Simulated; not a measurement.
System: NiI2, space group R-3m.

The structure is trigonal, space group R-3m (No. 166). The conventional cell has a = 3.892 Å, b = 3.892 Å, c = 19.634 Å, α = 90.00°, β = 90.00°, γ = 120.00°. Nearest to Ni lie 6 I at 2.78 Å. Nearest to I lie 3 Ni at 2.78 Å. Farther neighbours and most contacts between anions are not listed.

```yaml
crystal:
  lattice:
    - [1.94600, 1.12352, 6.54467]
    - [-1.94600, 1.12352, 6.54467]
    - [0.00000, -2.24705, 6.54467]
  atoms:
    - { symbol: Ni, position: [0.00000, 0.00000, 0.00000] }
    - { symbol: I, position: [0.25000, 0.25000, 0.25000] }
    - { symbol: I, position: [0.75000, 0.75000, 0.75000] }
```

Computed with an electronic-structure code: PBEsol with U = 6 eV on Ni d; plane-wave spin-polarised DFT, collinear, PAW, self-consistent single point; PAW set soft_1. Run with cutoff 420 eV, 8×8×8 k-mesh, Fermi-Dirac occupations, smearing width 0.05 eV, initial order ferro +, supercell matrix ([1, 0, 0], [0, 1, 0], [0, 0, 1]), start orbitals atoms, PAW set soft 1, starting moments 2 0 0 μB. The run is spin-polarised. Functional: PBEsol with U = 6 eV on Ni d. The cell is a database entry; whether it is the phase that this substance takes at low temperature was not checked, so the results belong to this structure alone.

The database entry behind the starting cell differs from later determinations by our own check (an axis about 0.9 % short against later determinations), so it need not match the best structure at ambient conditions.

Q: What does the calculation give for the site moment?

The site moments add up to 1.82 μB, near the cell's 2.00 μB; the rest lies between the atoms. Symmetry leaves 2 kinds of site among the 3 atoms, and equivalent atoms carry values of equal size. Of the site moment by atom, the largest in size is 1.49 μB, on Ni1.

Site moment by atom:

| atom | site moment (μB) |
| --- | --- |
| Ni1 | 1.49 |
| I2 | 0.16 |
| I3 | 0.16 |

Cost of the run (SCF, PBEsol+U, spin-polarised, NiI2, 3 atoms, k-mesh 8×8×8, cutoff 420 eV): 29 s of wall time on 4 threads of Arm Neoverse V2, shared host.

[Logs and program files are shortened in this print: banners, set-up blocks, solver, clock and traceback lines can be left out without a mark of their own.]

[Logs are printed without paths, hosts, clocks, repeated set-up lines and the standing remarks that a program may print on its own settings, such as how far it seeks lower states.]

[Hosts, paths, dates, database ids (printed as entryN), source tags and the programs' standing remarks are cut or masked in the printed files.]

[Where a cell is said to come from a database of computed structures, the database is the Materials Project.]
